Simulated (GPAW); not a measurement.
# Quasiparticle gap of NaCuO2 (C2/m) in GPAW

Aim: the G0W0 gap of NaCuO2 (C2/m) on LDA, step by step.

Main program and level: GPAW 26.7.0; LDA and many-body steps on it, plane waves.

This is a report of a sequence of runs, with most program output left out.

### Step 1. The starting structure

The structure is monoclinic, space group C2/m (No. 12). The conventional cell has a = 6.354 Å, b = 2.748 Å, c = 6.104 Å, α = 90.00°, β = 120.76°, γ = 90.00°. Na has 6 O at 2.31 to 2.39 Å nearest. Cu has 4 O at 1.85 Å nearest. Nearest to O lie 2 Cu at 1.85 Å and 3 Na at 2.31 to 2.39 Å. Farther neighbours and most contacts between anions are not listed.

The cell and positions come from the Crystallography Open Database and are kept as given unless a step says otherwise.

### Step 2. Ground state

This step: GPAW 26.7.0; DFT, LDA, plane waves, PAW.

The ground-state density comes first.

run.py

```python
import json
import numpy as np
from gpaw.mpi import world
from ase import Atoms
from gpaw import GPAW, PW, FermiDirac

atoms = Atoms(['Na', 'Cu', 'O', 'O'],
    cell=[[3.1770268408, -1.3740000000, 0.0000000000],
      [3.1770268408, 1.3740000000, 0.0000000000],
      [-3.1215883552, 0.0000000000, 5.2458234995]],
    scaled_positions=[[0.5000000000, 0.5000000000, 0.5000000000],
      [0.0000000000, 0.0000000000, 0.0000000000],
      [0.6550000000, 0.6550000000, 0.2300000000],
      [0.3450000000, 0.3450000000, 0.7700000000]],
    pbc=(True, True, True))
calc = GPAW(mode=PW(600),
    xc='LDA',
    kpts={'size': (10, 10, 4), 'gamma': True},
    occupations=FermiDirac(0.001),
    nbands=-8,
    convergence={'density': 1e-6, 'bands': -3},
    maxiter=100,
    txt='gs.txt')
atoms.calc = calc
res = {'energy': atoms.get_potential_energy()}
kpts = calc.get_ibz_k_points()
res['kpts'] = kpts
res['eigenvalues'] = [calc.get_eigenvalues(kpt=k) for k in range(len(kpts))]
res['n_electrons'] = calc.get_number_of_electrons()
calc.write('gs.gpw')

if world.rank == 0:
    with open('result.json', 'w') as f:
        json.dump(res, f, default=lambda x: x.tolist())
```

Run with:

```bash
$ mpirun -n 4 gpaw python run.py
```

The job ended after 21 s (4 MPI ranks of Intel Xeon Platinum 8488C (Sapphire Rapids), shared host; peak memory 0.81 GiB; 82 s of CPU time).

Numbers from this step:

```yaml
total_energy: -21.79 eV
gap: 0.3667 eV
k_of_the_valence_top: 0, 0, 0.5
k_of_the_conduction_bottom: 0.2, -0.1, 0.5
least_direct_gap: 0.8023 eV
```

The gap is indirect, with the least direct gap 0.44 eV higher.

### Step 3. Bands along the symmetry lines

Levels along a band path, at the cheap level, show where the edges lie and whether the meshes to come will hold them.

run.py

```python
import json
import numpy as np
from gpaw.mpi import world
from gpaw import GPAW

path = [[0.000000, 0.000000, 0.000000],
    [-0.039165, 0.039165, 0.000000],
    [-0.078329, 0.078329, 0.000000],
    [-0.117494, 0.117494, 0.000000],
    [-0.156659, 0.156659, 0.000000],
    [-0.195823, 0.195823, 0.000000],
    [-0.234988, 0.234988, 0.000000],
    [-0.274153, 0.274153, 0.000000],
    [-0.313317, 0.313317, 0.000000],
    [-0.686683, -0.313317, 0.000000],
    [-0.663347, -0.336653, 0.000000],
    [-0.640012, -0.359988, 0.000000],
    [-0.616677, -0.383323, 0.000000],
    [-0.593341, -0.406659, 0.000000],
    [-0.570006, -0.429994, 0.000000],
    [-0.546671, -0.453329, 0.000000],
    [-0.523335, -0.476665, 0.000000],
    [-0.500000, -0.500000, 0.000000],
    [-0.437500, -0.437500, 0.000000],
    [-0.375000, -0.375000, 0.000000],
    [-0.312500, -0.312500, 0.000000],
    [-0.250000, -0.250000, 0.000000],
    [-0.187500, -0.187500, 0.000000],
    [-0.125000, -0.125000, 0.000000],
    [-0.062500, -0.062500, 0.000000],
    [0.000000, 0.000000, 0.000000],
    [-0.062500, -0.062500, 0.062500],
    [-0.125000, -0.125000, 0.125000],
    [-0.187500, -0.187500, 0.187500],
    [-0.250000, -0.250000, 0.250000],
    [-0.312500, -0.312500, 0.312500],
    [-0.375000, -0.375000, 0.375000],
    [-0.437500, -0.437500, 0.437500],
    [-0.500000, -0.500000, 0.500000],
    [-0.527548, -0.472452, 0.500000],
    [-0.555096, -0.444904, 0.500000],
    [-0.582645, -0.417355, 0.500000],
    [-0.610193, -0.389807, 0.500000],
    [-0.637741, -0.362259, 0.500000],
    [-0.665289, -0.334711, 0.500000],
    [-0.692838, -0.307162, 0.500000],
    [-0.720386, -0.279614, 0.500000],
    [-0.279614, 0.279614, 0.500000],
    [-0.244662, 0.244662, 0.500000],
    [-0.209711, 0.209711, 0.500000],
    [-0.174759, 0.174759, 0.500000],
    [-0.139807, 0.139807, 0.500000],
    [-0.104855, 0.104855, 0.500000],
    [-0.069904, 0.069904, 0.500000],
    [-0.034952, 0.034952, 0.500000],
    [0.000000, 0.000000, 0.500000],
    [0.000000, 0.000000, 0.437500],
    [0.000000, 0.000000, 0.375000],
    [0.000000, 0.000000, 0.312500],
    [0.000000, 0.000000, 0.250000],
    [0.000000, 0.000000, 0.187500],
    [0.000000, 0.000000, 0.125000],
    [0.000000, 0.000000, 0.062500],
    [0.000000, 0.000000, 0.000000],
    [-0.500000, 0.000000, 0.500000],
    [-0.437500, 0.000000, 0.437500],
    [-0.375000, 0.000000, 0.375000],
    [-0.312500, 0.000000, 0.312500],
    [-0.250000, 0.000000, 0.250000],
    [-0.187500, 0.000000, 0.187500],
    [-0.125000, 0.000000, 0.125000],
    [-0.062500, 0.000000, 0.062500],
    [0.000000, 0.000000, 0.000000],
    [-0.062500, 0.000000, 0.000000],
    [-0.125000, 0.000000, 0.000000],
    [-0.187500, 0.000000, 0.000000],
    [-0.250000, 0.000000, 0.000000],
    [-0.312500, 0.000000, 0.000000],
    [-0.375000, 0.000000, 0.000000],
    [-0.437500, 0.000000, 0.000000],
    [-0.500000, 0.000000, -0.000000]]
calc = GPAW('gs.gpw').fixed_density(kpts=path,
    symmetry='off',
    nbands=25,
    convergence={'bands': 21},
    txt='bands.txt')
res = {}
kpts = calc.get_ibz_k_points()
res['kpts'] = kpts
res['eigenvalues'] = [calc.get_eigenvalues(kpt=k) for k in range(len(kpts))]
res['n_electrons'] = calc.get_number_of_electrons()

if world.rank == 0:
    with open('result.json', 'w') as f:
        json.dump(res, f, default=lambda x: x.tolist())
```

Run with:

```bash
$ mpirun -n 4 gpaw python run.py
```

Wall time 12 s (4 MPI ranks); peak memory 0.84 GiB; 44 s of CPU time.

Numbers from this step:

```
gap                        : 0.3055 eV
k of the valence top       : 0, 0, 0.5
k of the conduction bottom : -0.1398, 0.1398, 0.5
least direct gap           : 0.7585 eV
```

The gap is 0.305 eV, −0.061 eV from the run before at this level.

Electronic bands along the path, in eV, zero at the top of the highest filled band:

| point | band 12 | band 13 | band 14 | band 15 | band 16 | band 17 | band 18 | band 19 |
| --- | --- | --- | --- | --- | --- | --- | --- | --- |
| Γ | -1.69 | -1.39 | -1.05 | -0.06 | 1.69 | 3.91 | 8.05 | 9.74 |
| halfway | -2.17 | -1.75 | -0.69 | -0.29 | 1.11 | 6.47 | 9.38 | 9.58 |
| C | -1.91 | -1.58 | -0.99 | -0.66 | 0.78 | 7.28 | 9.71 | 10.23 |
| jump to C2 | -1.91 | -1.58 | -0.99 | -0.66 | 0.78 | 7.28 | 9.71 | 10.23 |
| halfway | -1.66 | -1.51 | -1.24 | -0.55 | 0.81 | 6.80 | 9.21 | 10.49 |
| Y2 | -1.94 | -1.60 | -1.21 | -0.38 | 1.75 | 6.56 | 8.93 | 9.69 |
| halfway | -1.87 | -1.51 | -1.10 | -0.28 | 1.73 | 5.61 | 7.87 | 10.77 |
| Γ | -1.69 | -1.39 | -1.05 | -0.06 | 1.69 | 3.91 | 8.05 | 9.74 |
| halfway | -1.51 | -1.46 | -1.07 | -0.30 | 1.68 | 5.30 | 8.50 | 9.46 |
| M2 | -1.54 | -1.22 | -1.20 | -0.41 | 1.67 | 6.55 | 8.22 | 8.87 |
| halfway | -1.54 | -1.48 | -1.43 | -0.58 | 1.01 | 6.87 | 9.52 | 9.52 |
| D | -2.29 | -1.71 | -0.96 | -0.43 | 1.17 | 7.43 | 9.23 | 10.69 |
| jump to D2 | -2.29 | -1.71 | -0.96 | -0.43 | 1.17 | 7.43 | 9.23 | 10.69 |
| halfway | -1.96 | -1.32 | -0.51 | -0.48 | 0.31 | 6.78 | 7.80 | 11.19 |
| A | -1.68 | -1.68 | -1.49 | 0.00 | 1.80 | 5.38 | 6.23 | 11.28 |
| halfway | -1.69 | -1.46 | -1.44 | -0.03 | 1.75 | 4.50 | 7.19 | 10.63 |
| Γ | -1.69 | -1.39 | -1.05 | -0.06 | 1.69 | 3.91 | 8.05 | 9.74 |
| jump to L2 | -2.46 | -1.64 | -1.17 | -0.08 | 1.13 | 6.77 | 9.12 | 11.07 |
| halfway | -1.82 | -1.60 | -0.64 | -0.51 | 0.98 | 5.94 | 9.12 | 9.87 |
| Γ | -1.69 | -1.39 | -1.05 | -0.06 | 1.69 | 3.91 | 8.05 | 9.74 |
| halfway | -1.86 | -1.52 | -0.65 | -0.53 | 0.93 | 6.03 | 8.72 | 10.42 |
| V2 | -2.46 | -1.62 | -1.22 | -0.07 | 1.09 | 7.01 | 9.33 | 9.88 |

### Step 4. Empty states on the mesh, 4×4×2 mesh, 64 bands

The sums over transitions need many empty states on a uniform mesh; this step solves for them.

run.py

```python
import json
import numpy as np
from gpaw.mpi import world
from gpaw import GPAW

calc = GPAW('gs.gpw').fixed_density(kpts={'size': (4, 4, 2), 'gamma': True},
    nbands=74,
    convergence={'bands': 64},
    txt='nscf.txt')
calc.write('full.gpw', mode='all')
res = {}
kpts = calc.get_ibz_k_points()
res['kpts'] = kpts
res['eigenvalues'] = [calc.get_eigenvalues(kpt=k) for k in range(len(kpts))]
res['n_electrons'] = calc.get_number_of_electrons()

if world.rank == 0:
    with open('result.json', 'w') as f:
        json.dump(res, f, default=lambda x: x.tolist())
```

Run with:

```bash
$ mpirun -n 4 gpaw python run.py
```

It took 12 s on 4 MPI ranks; peak memory 0.81 GiB; 45 s of CPU time.

This step gave:

```
gap                                                           : 0.5186 eV
k of the valence top                                          : 0, 0, 0.5
k of the conduction bottom                                    : 0.25, 0, 0.5
least direct gap                                              : 0.9934 eV
k points computed                                             : 14
lowest point of the top converged band, above the valence top : 54.7814 eV
```

On this mesh the gap is 0.519 eV. The earlier step found 0.367 eV, so this mesh misses an edge.

### Step 5. Screening and self-energy, 4×4×2 mesh, 54 bands, screening to 65 eV

G0W0 replaces the xc potential by the self-energy, built once from these orbitals. Only a window of levels is corrected, while the sums run over the empty bands that the input names.

This step: G0W0 on LDA, plane waves, PAW.

run.py

```python
import json
import numpy as np
from gpaw.mpi import world
from gpaw.response.g0w0 import G0W0

gw = G0W0('full.gpw',
    filename='gw',
    kpts=[0, 1, 5],
    bands=(13, 17),
    ecut=65,
    nbands=54,
    integrate_gamma='WS',
    ppa=True)
gw.calculate()
res = {mode: {k: v for k, v in r.items() if k != 'sigma_eskwn'}
       for mode, r in gw.all_results.items()}

if world.rank == 0:
    with open('result.json', 'w') as f:
        json.dump(res, f, default=lambda x: x.tolist())
```

Run with:

```bash
$ mpirun -n 4 gpaw python run.py
```

Run time: 17 s. Hardware: 4 MPI ranks; peak memory 1.4 GiB; 65 s of CPU time.

This step gave:

- G0W0 gap on the points computed: 2.338 eV
- least direct G0W0 gap on the computed points: 2.762 eV
- Z at the valence top: 0.7251
- Z at the conduction bottom: 0.7377
- starting gap on the mesh: 0.5186 eV
- k of the valence top: 0, 0, 0.5
- k of the conduction bottom: 0.25, 0, 0.5

The gap on the mesh goes from 0.52 eV to 2.34 eV, a correction of +1.82 eV. The start differs from the 0.37 eV found before because the two sample other k points.

Limits: finite bands, cutoff and mesh; d shell near the gap, gap tends to lie low; coarse k mesh. v1 is the top filled band, c1 the lowest empty one. The levels before and after the correction (eV, zero at the valence-band top of each column):

|  | conduction bottom | valence top |
| --- | --- | --- |
| Kohn-Sham | 0.52 | 0.00 |
| G0W0 | 2.34 | 0.00 |

|  | level | energy (eV) |
| --- | --- | --- |
| Kohn-Sham | (0 0 0.5) v2 | -1.493 |
| Kohn-Sham | (0 0 0.5) v1 | 0.000 |
| Kohn-Sham | (0 0 0.5) c1 | 1.802 |
| Kohn-Sham | (0 0 0.5) c2 | 5.377 |
| Kohn-Sham | (0.25 0 0.5) v2 | -0.685 |
| Kohn-Sham | (0.25 0 0.5) v1 | -0.475 |
| Kohn-Sham | (0.25 0 0.5) c1 | 0.519 |
| Kohn-Sham | (0.25 0 0.5) c2 | 6.366 |
| G0W0 | (0 0 0.5) v2 | -0.951 |
| G0W0 | (0 0 0.5) v1 | 0.000 |
| G0W0 | (0 0 0.5) c1 | 3.761 |
| G0W0 | (0 0 0.5) c2 | 6.776 |
| G0W0 | (0.25 0 0.5) v2 | -0.719 |
| G0W0 | (0.25 0 0.5) v1 | -0.424 |
| G0W0 | (0.25 0 0.5) c1 | 2.338 |
| G0W0 | (0.25 0 0.5) c2 | 7.838 |

### Step 6. Where the time went

Times are wall times on 4 MPI ranks of Intel Xeon Platinum 8488C (Sapphire Rapids), shared host, good to a factor of about two.

| step | time | share | memory (GiB) |
| --- | --- | --- | --- |
| ground state | 21 s | 34 % | 0.81 |
| bands along the symmetry lines | 12 s | 19 % | 0.84 |
| empty states on the mesh | 12 s | 19 % | 0.81 |
| screening and self-energy | 17 s | 27 % | 1.4 |

### Step 7. What came out

| Item | Value |
| --- | --- |
| LDA gap | 0.31 eV, indirect |
| G0W0 gap on the mesh | 2.34 eV |
| G0W0 gap over the zone (rigid shift) | 2.13 eV |
| GW settings | 4×4×2 mesh, 54 bands, screening to 65 eV, Godby-Needs plasmon pole |
| known limits | not at the basis limit; d shell near the gap, gap tends to lie low; coarse k mesh |

In words: G0W0 moves the gap on the mesh from 0.52 eV to 2.34 eV (+1.82 eV), with Z of 0.73 and 0.74 at the edges. The mesh misses the band edges by 0.21 eV in all; a rigid shift gives 2.13 eV for the zone. Only 3 of the mesh's irreducible points were corrected, so a valley elsewhere could overtake. Bands and cutoff are finite, so the gap is not at the basis limit. The miss can reach some tenths of an eV and take either sign; the mesh is an error of its own. These stock PAW sets were not made for GW. In the G0W0 run levels were corrected at 3 k points alone, so a gap called «on the mesh» is the least over those, and an edge elsewhere would be missed. A denser mesh or path gives a starting gap of 0.31 eV: the GW mesh misses a band edge, so its gaps are not the fundamental one. The 4×4×2 mesh is coarse for this cell, which bears on the long-range parts of exchange and screening. A d shell, filled or nearly so, lies near the gap. One-shot GW converges very slowly in bands there, not always from below, and on a semilocal start the gap tends to come out low; starts rich in exact exchange can overshoot instead.

[Paths, hosts, dates, memory and timing lines, banners, echoed tables and standing remarks are left out of the program output.]

[Logs are printed without paths, hosts, clocks, repeated set-up lines and the standing remarks that a program may print on its own settings, such as how far it seeks lower states.]

[Runs of the session that timed out or met a known fault of the program may be left out.]

[Hosts, paths, dates, database ids (printed as entryN), source tags and the programs' standing remarks are cut or masked in the printed files.]
